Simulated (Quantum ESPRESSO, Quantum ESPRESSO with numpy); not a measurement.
# Band extrema and thermoelectric coefficients of MgO (Periclase), part 4 of 4

How do electrons and holes move in MgO (Periclase)? Find the band edges, their curvature and the transport coefficients against doping.

Quantum ESPRESSO 7.5; DFT PBEsol, scalar-relativistic, plane waves, PseudoDojo norm-conserving pseudopotentials.

So far, gap on the ground-state mesh (eV): step 2 (a first look on a coarse mesh) 4.63; step 3 (ground state) 4.63.

The database entry behind the starting cell differs from later determinations by our own check (about 0.1 % long), so it need not match the best structure at ambient conditions.

## 6. Boltzmann transport at constant relaxation time

The bands are interpolated by star functions and summed on a fine mesh. With rigid bands and one relaxation time τ, the Seebeck coefficient is free of τ and the conductivities scale with it.

This step: DFT PBEsol, scalar-relativistic, plane waves, PseudoDojo norm-conserving pseudopotentials (Quantum ESPRESSO with numpy post-processing).

This step gave:

```yaml
hole_density_of_states_mass_at_300_k: 5.22 m_e, all valleys
electron_density_of_states_mass_at_300_k: 0.352 m_e, all valleys; rough where light
gap_used: 4.631 eV
```

Rigid bands, constant relaxation time; rows that the mesh does not resolve are left out; x, y and z agree. Transport, by row, the first 40 of 46 rows:

| T (K) | doping (cm^-3, + holes) | mu - E_VBM (eV) | S x (uV/K) | sigma/tau x (1/(Ω m s)) | kappa_e/tau x (W/(m K s)) | S² sigma/tau x (W/(m K² s)) | R_H, B along z (cm³/C) | Lorenz number (1e-8 V²/K²) | conductivity mass (m_e) | minority/majority carriers | mean S with tau ~ 1/DOS (uV/K) |
| --- | --- | --- | --- | --- | --- | --- | --- | --- | --- | --- | --- |
| 300 | -1.00e21 | 5.499 | -11.9 | 5.61e19 | 4.13e14 | 7.90e9 | -0.00625 | 2.45 | 0.502 | 1.30e-93 | -2.9 |
| 300 | -3.00e20 | 5.059 | -25.2 | 2.02e19 | 1.47e14 | 1.28e10 | -0.0208 | 2.42 | 0.418 | 1.00e-85 | -8.7 |
| 300 | -1.00e20 | 4.845 | -48.8 | 7.37e18 | 5.16e13 | 1.76e10 | -0.0624 | 2.34 | 0.382 | 1.20e-81 | -31.1 |
| 300 | -3.00e19 | 4.724 | -100.4 | 2.34e18 | 1.50e13 | 2.35e10 | -0.208 | 2.14 | 0.362 | 4.40e-79 | -69.9 |
| 300 | -3.00e18 | 4.621 | -266.3 | 2.38e17 | 1.35e12 | 1.69e10 | -2.09 | 1.88 | 0.355 | 2.30e-76 | -224.9 |
| 300 | -1.00e18 | 4.59 | -358.2 | 7.95e16 | 4.42e11 | 1.02e10 | -6.26 | 1.85 | 0.355 | 2.40e-75 | -315.1 |
| 300 | -1.00e17 | 4.528 | -555.3 | 7.95e15 | 4.39e10 | 2.45e9 | -62.6 | 1.84 | 0.355 | 2.50e-73 | -511.5 |
| 300 | 1.00e17 | 0.2069 | 908.7 | 1.24e15 | 6.86e9 | 1.03e9 | 80.5 | 1.84 | 2.27 | 2.50e-73 | 862.4 |
| 300 | 1.00e18 | 0.1474 | 710.3 | 1.24e16 | 6.86e10 | 6.28e9 | 8.05 | 1.84 | 2.27 | 2.50e-75 | 664.1 |
| 300 | 3.00e18 | 0.1189 | 615.7 | 3.73e16 | 2.06e11 | 1.41e10 | 2.68 | 1.84 | 2.27 | 2.80e-76 | 569.5 |
| 300 | 1.00e19 | 0.0876 | 512.1 | 1.24e17 | 6.87e11 | 3.26e10 | 0.805 | 1.84 | 2.26 | 2.50e-77 | 466 |
| 300 | 3.00e19 | 0.0586 | 417.9 | 3.73e17 | 2.07e12 | 6.52e10 | 0.268 | 1.85 | 2.26 | 2.70e-78 | 372.2 |
| 300 | 1.00e20 | 0.0254 | 315.7 | 1.24e18 | 6.96e12 | 1.24e11 | 0.0801 | 1.86 | 2.26 | 2.30e-79 | 271.3 |
| 300 | 3.00e20 | -0.0087 | 225.3 | 3.74e18 | 2.15e13 | 1.90e11 | 0.0265 | 1.91 | 2.26 | 2.00e-80 | 184 |
| 300 | 1.00e21 | -0.0592 | 136.2 | 1.24e19 | 7.63e13 | 2.30e11 | 0.00781 | 2.05 | 2.27 | 8.60e-82 | 100.8 |
| 600 | -1.00e21 | 5.495 | -24.4 | 5.61e19 | 8.12e14 | 3.34e10 | -0.00624 | 2.41 | 0.503 | 6.10e-47 | -7.9 |
| 600 | -3.00e20 | 5.053 | -49.6 | 2.01e19 | 2.80e14 | 4.94e10 | -0.0208 | 2.33 | 0.421 | 1.00e-42 | -22.6 |
| 600 | -1.00e20 | 4.834 | -93.7 | 7.27e18 | 9.45e13 | 6.39e10 | -0.0625 | 2.17 | 0.388 | 2.20e-40 | -61.6 |
| 600 | -3.00e19 | 4.701 | -169 | 2.28e18 | 2.70e13 | 6.50e10 | -0.208 | 1.98 | 0.371 | 9.50e-39 | -129 |
| 600 | -1.00e19 | 4.621 | -253.8 | 7.69e17 | 8.71e12 | 4.95e10 | -0.625 | 1.89 | 0.366 | 1.30e-37 | -209.8 |
| 600 | -3.00e18 | 4.551 | -353.9 | 2.32e17 | 2.57e12 | 2.90e10 | -2.08 | 1.85 | 0.365 | 1.70e-36 | -308.2 |
| 600 | -1.00e18 | 4.492 | -447.5 | 7.74e16 | 8.54e11 | 1.55e10 | -6.25 | 1.84 | 0.364 | 1.60e-35 | -401.3 |
| 600 | -1.00e17 | 4.372 | -645.4 | 7.74e15 | 8.52e10 | 3.22e9 | -62.5 | 1.84 | 0.364 | 1.70e-33 | -599 |
| 600 | 1.00e17 | 0.4694 | 999.7 | 1.22e15 | 1.38e10 | 1.22e9 | 77 | 1.88 | 2.3 | 1.70e-33 | 950.3 |
| 600 | 1.00e18 | 0.3504 | 801.3 | 1.22e16 | 1.38e11 | 7.85e9 | 7.7 | 1.88 | 2.3 | 1.70e-35 | 751.9 |
| 600 | 3.00e18 | 0.2935 | 706.7 | 3.67e16 | 4.14e11 | 1.83e10 | 2.56 | 1.88 | 2.3 | 1.90e-36 | 657.2 |
| 600 | 1.00e19 | 0.2311 | 603 | 1.22e17 | 1.38e12 | 4.45e10 | 0.769 | 1.88 | 2.3 | 1.70e-37 | 553.6 |
| 600 | 3.00e19 | 0.1739 | 508.5 | 3.67e17 | 4.15e12 | 9.49e10 | 0.256 | 1.88 | 2.3 | 1.80e-38 | 459.2 |
| 600 | 1.00e20 | 0.1103 | 405.4 | 1.22e18 | 1.39e13 | 2.01e11 | 0.0768 | 1.89 | 2.31 | 1.60e-39 | 356.4 |
| 600 | 3.00e20 | 0.0495 | 312.5 | 3.66e18 | 4.20e13 | 3.58e11 | 0.0255 | 1.91 | 2.31 | 1.70e-40 | 264.3 |
| 600 | 1.00e21 | -0.0264 | 215 | 1.21e19 | 1.44e14 | 5.61e11 | 0.00757 | 1.97 | 2.32 | 1.10e-41 | 169.1 |
| 900 | -3.00e20 | 5.043 | -73 | 1.98e19 | 3.98e14 | 1.06e11 | -0.0209 | 2.23 | 0.426 | 3.20e-28 | -37.4 |
| 900 | -1.00e20 | 4.816 | -130.9 | 7.13e18 | 1.32e14 | 1.22e11 | -0.0626 | 2.05 | 0.395 | 1.80e-26 | -89.5 |
| 900 | -3.00e19 | 4.663 | -216.7 | 2.22e18 | 3.82e13 | 1.04e11 | -0.209 | 1.92 | 0.382 | 4.30e-25 | -170.9 |
| 900 | -1.00e19 | 4.56 | -305.5 | 7.47e17 | 1.25e13 | 6.97e10 | -0.626 | 1.86 | 0.377 | 4.90e-24 | -257.7 |
| 900 | -3.00e18 | 4.46 | -407.2 | 2.25e17 | 3.73e12 | 3.73e10 | -2.09 | 1.84 | 0.376 | 5.90e-23 | -358.5 |
| 900 | -1.00e18 | 4.373 | -501.2 | 7.50e16 | 1.24e12 | 1.89e10 | -6.26 | 1.84 | 0.376 | 5.40e-22 | -452.3 |
| 900 | -1.00e17 | 4.193 | -699.4 | 7.51e15 | 1.24e11 | 3.67e9 | -62.6 | 1.83 | 0.375 | 5.50e-20 | -650.3 |
| 900 | 1.00e17 | 0.7539 | 1056 | 1.20e15 | 2.05e10 | 1.33e9 | 73.9 | 1.91 | 2.36 | 5.50e-20 | 1002 |
| 900 | 1.00e18 | 0.5753 | 857.6 | 1.20e16 | 2.05e11 | 8.79e9 | 7.39 | 1.91 | 2.36 | 5.50e-22 | 803.1 |

Mean of the diagonal. The Seebeck coefficient by p-type doping:

| p-type doping (cm^-3) | 300 K (μV/K) | 600 K (μV/K) | 900 K (μV/K) |
| --- | --- | --- | --- |
| 1.0e17 | 909 | 1000 | 1056 |
| 1.0e18 | 710 | 801 | 858 |
| 3.0e18 | 616 | 707 | 763 |
| 1.0e19 | 512 | 603 | 659 |
| 3.0e19 | 418 | 508 | 565 |
| 1.0e20 | 316 | 405 | 461 |
| 3.0e20 | 225 | 312 | 368 |
| 1.0e21 | 136 | 215 | 268 |

The density of states by energy, zero at the valence-band maximum; read off at these points:

energy (eV), density of states (states/eV/cell) and a bar:
```
    -1.40       1.96 ####################
    -1.20       2.54 ##########################
    -1.00       2.65 ###########################
    -0.80       2.81 #############################
    -0.66       2.94 ##############################
    -0.60       2.26 #######################
    -0.40       1.31 #############
    -0.20       0.77 ########
     0.00       0.10 #
     0.20       0.00 
     0.40       0.00 
     0.60       0.00 
     0.80       0.00 
     1.00       0.00 
     1.20       0.00 
     1.40       0.00 
     1.60       0.00 
     1.80       0.00 
     2.00       0.00 
     2.20       0.00 
     2.40       0.00 
     2.60       0.00 
     2.80       0.00 
     3.00       0.00 
     3.20       0.00 
     3.40       0.00 
     3.60       0.00 
     3.80       0.00 
     4.00       0.00 
     4.20       0.00 
     4.40       0.00 
     4.60       0.00 
     4.80       0.01 
     5.00       0.02 
     5.20       0.03 
     5.40       0.03 
     5.60       0.04 
     5.80       0.05 #
     6.00       0.07 #
```

Settings: bands on 24×24×24 points, 2526 star functions (5 a point), sums on 120×120×120; no shift of the gap.

The thermal density-of-states mass of electrons, 0.35 mₑ, agrees with 0.34 mₑ from the curvature and the valley count.

## 7. Results

| Quantity | Value |
| --- | --- |
| gap | 4.631 eV, direct |
| valence-band maximum | Γ |
| conduction-band minimum | Γ |
| electron masses (mₑ) | 0.343, 0.343, 0.343 |
| hole masses along [100], from the top branch down (mₑ) | 2.1, 2.1, 0.385 |
| hole masses along [111], from the top branch down (mₑ) | 3.66, 3.66, 0.333 |
| Seebeck coefficient at 300 K, p-type 1e19 cm⁻³ (x, y, z) | 512, 512, 512 µV/K |

What this shows: MgO (Periclase) has a direct gap of 4.63 eV at this level, from Γ to Γ, with conductivity masses of 0.34 mₑ (from the curvature) for electrons and 2.3 mₑ (thermal average) for holes. The conduction valley is nearly isotropic. The valence top is 3-fold degenerate, so holes have several branches whose masses depend on direction. At 1e20 cm⁻³ and 300 K the power factor over τ is larger for holes, by a factor of 7.0; equal relaxation times are assumed, which favours heavy bands. Between 1e17 and 1e18 cm⁻³ the Seebeck coefficient of holes falls by 198 µV/K, the (k/e) ln 10 = 198 µV/K a decade of a non-degenerate gas. Semilocal functionals usually give gaps that are too small, and light masses that are too light along with them. Without spin–orbit coupling the valence top is threefold; the coupling would split off one band and change the heavy-hole masses.

Calculation against experiment:

| quantity | measured | PBEsol PseudoDojo norm-conserving, Quantum ESPRESSO |
| --- | --- | --- |
| band gap (least gap) (eV) | 7.83 | 4.63 (-3.20 eV) |

Measured values from arxiv:0908.1581 (2009).

How well it matches: The band gap is off by -3.20 eV: a clear miss. Local and semilocal functionals usually give gaps below the measured ones. Zero-point and thermal motion shift the measured gap.

Wall times in the study that this comes from, which may hold more runs than are used here (Quantum ESPRESSO's pw.x, PBEsol, MgO, 2 atoms, cutoff 84 Ry), all on 8 MPI ranks of Arm Neoverse V2, shared host:

| run | k-mesh | dense mesh | wall time |
| --- | --- | --- | --- |
| SCF | 8×8×8 | – | 1.7 s |
| SCF | 10×10×10 | – | 2.6 s |
| states at fixed density | 24×24×24 | 24×24×24 | 9.6 s |
| bands at fixed density | – | – | 3.2 s |

Each time is that of one step. Some steps read the files of earlier runs, which need not all be listed here.

[Launcher and loader lines and one remark on files are left out of these logs.]

[Logs are printed without paths, hosts, clocks, repeated set-up lines and the standing remarks that a program may print on its own settings, such as how far it seeks lower states.]

[Hosts, paths, dates, database ids (printed as entryN), source tags and the programs' standing remarks are cut or masked in the printed files.]
